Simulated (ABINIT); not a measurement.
# AlP (P6_3mc): G0W0 with ABINIT, start to end, part 3 of 3

How does a plane-wave GW calculation on AlP (P6_3mc) run from the first input to the gap?

ABINIT 10.8.3; LDA and many-body steps on it, plane waves. Known limits of the many-body steps: not at the basis limit; coarse k mesh.

So far. Step 4 (Empty states on the mesh, 3×3×2 mesh, 465 bands): On this mesh the gap is 2.102 eV. The earlier step found 1.808 eV, so this mesh misses an edge. Step 5 (Screening, 3×3×2 mesh, 457 bands, screening to 244.9 eV): Local fields lower ε∞ by 13 %. On a Γ-centred mesh this coarse the value itself is usually too large, while a short band sum pulls it down.

## Step 6: Self-energy, 3×3×2 mesh, 457 bands, screening to 244.9 eV

The self-energy is evaluated for the states that the input lists, and the levels follow from it, in one-shot runs by the linearised quasiparticle equation.

This step: G0W0 on LDA, plane waves, norm-conserving pseudopotentials.

Contents of run.abi:

```
acell 3*1.0 Angstrom
rprim 
  3.863482788917 0.000000000021 0.000000000000
  -1.931741394477 3.345874242275 0.000000000000
  0.000000000000 0.000000000000 6.341443150000
ntypat 2
znucl 13 15
natom 4
typat 1 1 2 2
xred 
  0.333333333333 0.666666666667 0.000069000000
  0.666666666667 0.333333333333 0.500069000000
  0.333333333333 0.666666666667 0.374931000000
  0.666666666667 0.333333333333 0.874931000000
pp_dirpath "pseudos"
pseudos "Al.upf, P.upf"
ecut 18
ngkpt 3 3 2
nshiftk 1
shiftk 0 0 0
kptopt 1
chksymbreak 0
istwfk *1
occopt 1
irdwfk 1
optdriver 4
nband 457
gwcalctyp 0
ecutsigx 18
symsigma 1
nkptgw 6
kptgw 
  0.0000000000 0.0000000000 0.0000000000
  0.3333333333 0.0000000000 0.0000000000
  0.3333333333 0.3333333333 0.0000000000
  0.0000000000 0.0000000000 0.5000000000
  0.3333333333 0.0000000000 0.5000000000
  0.3333333333 0.3333333333 0.5000000000
bdgw 
  1 22
  1 22
  1 22
  1 22
  1 22
  1 22
ecuteps 9
irdscr 1
ppmodel 1
indata_prefix "in"
outdata_prefix "out"
tmpdata_prefix "tmp"
```

Command:

```sh
> OMP_NUM_THREADS=1 mpirun -n 4 abinit run.abi > log
```

Numbers of over 12 decimals in the logs are rounded to 6 here.

Output:

```text
.Version 10.8.3 of ABINIT. v10.8.2 released Aug 2026.

 Symmetries : space group P6_3 m c (#186); Bravais hP (primitive hexag.)
[... echo of the input left out ...]
== DATASET  1 ==================================================================
-   mpi_nproc: 4, omp_nthreads: 1 (-1 if OMP is not activated)

--- !DatasetInfo
iteration_state: {dtset: 1, }
dimensions: {natom: 4, nkpt: 6, mband: 457, nsppol: 1, nspinor: 1, nspden: 1, mpw: 2040, }
cutoff_energies: {ecut:  18.0, pawecutdg:  -1.0, }
electrons: {nelect:   1.60000000E+01, charge:   0.00000000E+00, occopt:   1.00000000E+00, tsmear:   1.00000000E-02, }

 SIGMA: Calculation of the GW corrections

 Based on a program developped by R.W. Godby, V. Olevano, G. Onida, and L. Reining.
 Incorporated in ABINIT by V. Olevano, G.-M. Rignanese, and M. Torrent.
.Using double precision arithmetic ; gwpc =  8

[... cell and pseudopotentials left out ...]
--------------------------------------------------------------------------------

 ==== K-mesh for the wavefunctions ====
 Number of points in the irreducible wedge :     6
[... list of points left out ...]
 Together with 12 symmetry operations and time-reversal symmetry
 yields    18 points in the full Brillouin Zone.

 ==== Q-mesh for screening function ====
 Number of points in the irreducible wedge :     6
[... list of points left out ...]
 Together with 12 symmetry operations and time-reversal symmetry
 yields    18 points in the full Brillouin Zone.

 vcoul_init : cutoff-mode = AUXILIARY_FUNCTION
 q-points for optical limit:   1
     1)      0.000010    0.000020    0.000030
 setmesh: FFT mesh size selected  =    27x   27x   48
          total number of points  =        34992

 Number of electrons calculated from density =   16.0000; Expected =   16.0000
 average of density, n =  0.028923
 r_s =    2.0209
 omega_plasma =   16.4051 [eV]

 === KS Band Gaps ===
  >>>> For spin  1
   Minimum direct gap =   2.2566 [eV], located at k-point      :   0.0000  0.0000  0.0000
   Fundamental gap    =   2.1020 [eV], Top of valence bands at :   0.0000  0.0000  0.0000
                                       Bottom of conduction at :   0.3333  0.3333  0.0000
 SIGMA fundamental parameters:
 PLASMON POLE MODEL  1
 number of plane-waves for SigmaX                 1985
 number of plane-waves for SigmaC and W            701
 number of plane-waves for wavefunctions          1985
 number of bands                                   457
 number of independent spin polarizations            1
 number of spinorial components                      1
 number of k-points in IBZ                           6
 number of q-points in IBZ                           6
 number of symmetry operations                      12
 number of k-points in BZ                           18
 number of q-points in BZ                           18
 number of frequencies for dSigma/dE                 9
 frequency step for dSigma/dE [eV]                0.25
 number of omega for Sigma on real axis              0
 max omega for Sigma on real axis  [eV]           0.00
 zcut for avoiding poles [eV]                     0.10

 EPSILON^-1 parameters (SCR file):
 dimension of the eps^-1 matrix on file            701
 dimension of the eps^-1 matrix used               701
 number of plane-waves for wavefunctions          1985
 number of bands                                   457
 number of q-points in IBZ                           6
 number of frequencies                               2
 number of real frequencies                          1
 number of imag frequencies                          1

 matrix elements of self-energy operator (all in [eV])

 Perturbative Calculation

--- !SelfEnergy_ee
iteration_state: {dtset: 1, }
kpoint     : [   0.000,    0.000,    0.000, ]
spin       : 1
KS_gap     :    2.257
QP_gap     :    3.276
Delta_QP_KS:    1.019
data: !SigmaeeData |
     Band     E0 <VxcDFT>   SigX SigC(E0)      Z dSigC/dE  Sig(E)    E-E0       E
        1  -7.460 -11.067 -18.132   7.036   0.559  -0.788 -11.083  -0.017  -7.477
        2  -5.782 -11.756 -18.188   5.956   0.607  -0.649 -12.045  -0.289  -6.072
        3  -1.537  -9.952 -14.158   3.233   0.719  -0.391 -10.651  -0.699  -2.236
        4   3.193 -11.472 -14.143   1.633   0.761  -0.314 -12.262  -0.790   2.402
        5   3.193 -11.472 -14.143   1.633   0.761  -0.314 -12.262  -0.790   2.402
        6   4.010 -11.775 -13.733   1.075   0.767  -0.303 -12.453  -0.678   3.332
        7   4.125 -11.863 -14.118   1.272   0.765  -0.307 -12.615  -0.752   3.373
        8   4.125 -11.863 -14.118   1.272   0.765  -0.307 -12.615  -0.752   3.373
        9   6.382  -9.607  -5.102  -4.163   0.783  -0.277  -9.339   0.268   6.650
       10   7.173 -10.176  -5.506  -4.417   0.778  -0.285  -9.979   0.197   7.370
[...]
--- !SelfEnergy_ee
iteration_state: {dtset: 1, }
kpoint     : [   0.333,    0.000,    0.000, ]
spin       : 1
KS_gap     :    2.811
QP_gap     :    3.833
Delta_QP_KS:    1.023
data: !SigmaeeData |
     Band     E0 <VxcDFT>   SigX SigC(E0)      Z dSigC/dE  Sig(E)    E-E0       E
[...]
--- !SelfEnergy_ee
iteration_state: {dtset: 1, }
kpoint     : [   0.333,    0.333,    0.000, ]
spin       : 1
KS_gap     :    4.560
QP_gap     :    5.523
Delta_QP_KS:    0.964
data: !SigmaeeData |
     Band     E0 <VxcDFT>   SigX SigC(E0)      Z dSigC/dE  Sig(E)    E-E0       E
[...]
--- !SelfEnergy_ee
iteration_state: {dtset: 1, }
kpoint     : [   0.000,    0.000,    0.500, ]
spin       : 1
KS_gap     :    3.589
QP_gap     :    4.633
Delta_QP_KS:    1.043
data: !SigmaeeData |
     Band     E0 <VxcDFT>   SigX SigC(E0)      Z dSigC/dE  Sig(E)    E-E0       E
[...]
--- !SelfEnergy_ee
iteration_state: {dtset: 1, }
kpoint     : [   0.333,    0.000,    0.500, ]
spin       : 1
KS_gap     :    3.917
QP_gap     :    4.919
Delta_QP_KS:    1.002
data: !SigmaeeData |
     Band     E0 <VxcDFT>   SigX SigC(E0)      Z dSigC/dE  Sig(E)    E-E0       E
[...]
--- !SelfEnergy_ee
iteration_state: {dtset: 1, }
kpoint     : [   0.333,    0.333,    0.500, ]
spin       : 1
KS_gap     :    4.227
QP_gap     :    5.205
Delta_QP_KS:    0.979
data: !SigmaeeData |
     Band     E0 <VxcDFT>   SigX SigC(E0)      Z dSigC/dE  Sig(E)    E-E0       E
[...]
18  12.515  -9.721  -3.836  -5.615   0.744  -0.345  -9.521   0.200  12.716
       19  16.227 -10.007  -3.514  -6.473   0.697  -0.434  -9.993   0.014  16.241
       20  16.227 -10.007  -3.514  -6.473   0.697  -0.434  -9.993   0.014  16.241
       21  17.394 -10.665  -3.808  -6.811   0.682  -0.466 -10.634   0.031  17.425
       22  17.394 -10.665  -3.808  -6.811   0.682  -0.466 -10.634   0.031  17.425

 New Fermi energy :        1.804176E-01 Ha ,    4.909414E+00 eV
 New Exchange energy :    -4.382492E+00 Ha ,   -1.192537E+02 eV

 === QP Band Gaps ===
  >>>> For spin  1
   Minimum direct gap =   3.2761 [eV], located at k-point      :   0.0000  0.0000  0.0000
   Fundamental gap    =   3.0720 [eV], Top of valence bands at :   0.0000  0.0000  0.0000
                                       Bottom of conduction at :   0.3333  0.3333  0.0000

== END DATASET(S) ==============================================================
================================================================================

 -outvars: echo values of variables after computation  --------
           etotal      0.0000000000E+00
            nband         457
             nkpt           6
          spgroup         186
 [... the other variables as echoed above ...]

 Calculation completed.
```

Run time: 48 min. Hardware: 4 MPI ranks of Arm Neoverse V1, shared host; peak memory 2.2 GiB.

This step gave:

| Quantity | Value |
| --- | --- |
| G0W0 gap on the mesh | 3.072 eV |
| starting gap on the mesh | 2.102 eV |
| k of the valence top | 0, 0, 0 |
| k of the conduction bottom | 0.3333, 0.3333, 0 |
| Z at the valence top | 0.765 |
| Z at the conduction bottom | 0.796 |
| least direct G0W0 gap on the computed points | 3.277 eV |

The gap on the mesh goes from 2.10 eV to 3.07 eV, a correction of +0.97 eV. The start differs from the 1.81 eV found before because the two sample other k points.

Limits: finite bands, cutoff and mesh; coarse k mesh. v1 is the top filled band, c1 the lowest empty one. Levels before and after the correction, in eV, zero at the valence-band top of each column:

```csv
,conduction bottom,valence top
Kohn-Sham,2.10,0.00
G0W0,3.07,0.00
```

```csv
,level,energy (eV)
Kohn-Sham,Γ v3,-0.115
Kohn-Sham,Γ v2-v1,0.000
Kohn-Sham,Γ c1,2.257
Kohn-Sham,Γ c2,3.048
Kohn-Sham,Γ c3,4.152
Kohn-Sham,(0.333 0.333 0) v3-v2,-2.624
Kohn-Sham,(0.333 0.333 0) v1,-2.458
Kohn-Sham,(0.333 0.333 0) c1,2.102
Kohn-Sham,(0.333 0.333 0) c2-c3,6.008
G0W0,Γ v3,-0.041
G0W0,Γ v2-v1,0.000
G0W0,Γ c1,3.277
G0W0,Γ c2,3.997
G0W0,Γ c3,5.152
G0W0,(0.333 0.333 0) v3-v2,-2.571
G0W0,(0.333 0.333 0) v1,-2.451
G0W0,(0.333 0.333 0) c1,3.072
G0W0,(0.333 0.333 0) c2-c3,6.990
```

## Step 7: Where the time went

Times are wall times on 4 MPI ranks of Arm Neoverse V1, shared host, good to a factor of about two.

```csv
step,time,share,memory (GiB)
ground state,7.8 s,0 %,0.27
bands along the symmetry lines,12 s,0 %,0.28
empty states on the mesh,18 s,1 %,1.1
screening,85 s,3 %,1.5
self-energy,48 min,96 %,2.2
```

## Step 8: Results

| Property | Result |
| --- | --- |
| LDA gap | 1.81 eV, indirect |
| G0W0 gap on the mesh | 3.07 eV |
| G0W0 gap over the zone (rigid shift) | 2.78 eV |
| GW settings | 3×3×2 mesh, 457 bands, screening to 244.9 eV, Godby-Needs plasmon pole |
| known limits | not at the basis limit; coarse k mesh |

What this shows: G0W0 moves the gap on the mesh from 2.10 eV to 3.07 eV (+0.97 eV), with Z of 0.77 and 0.80 at the edges. The mesh misses the band edges by 0.29 eV in all; a rigid shift gives 2.78 eV for the zone. Local fields lower the RPA ε∞ on this mesh from 13.59 to 11.88; a Γ-centred mesh this coarse tends to raise both, most where the direct gap is narrow, while a short band sum lowers them. The dearest step here is «self-energy». Bands and cutoff are finite, so the gap is not at the basis limit. The miss can reach some tenths of an eV and take either sign; the mesh is an error of its own. A denser mesh or path gives a starting gap of 1.81 eV: the GW mesh misses a band edge, so its gaps are not the fundamental one. The 3×3×2 mesh is coarse for this cell, which bears on the long-range parts of exchange and screening.

[Paths, hosts, dates, memory and timing lines, banners, echoed tables and standing remarks are left out of the program output.]

[Logs are printed without paths, hosts, clocks, repeated set-up lines and the standing remarks that a program may print on its own settings, such as how far it seeks lower states.]

[Runs of the session that timed out or met a known fault of the program may be left out.]

[Hosts, paths, dates, database ids (printed as entryN), source tags and the programs' standing remarks are cut or masked in the printed files.]

[G0W0 gaps are taken among the corrected bands and points alone; a level outside them can change the order at an edge.]

[Where the unnamed code stands beside ABINIT at settings called matched, ABINIT's density can come from a denser mesh and the files from another edition; pairs whose starting gaps differed by over 0.03 eV were left out, so agreement reads better than it is.]
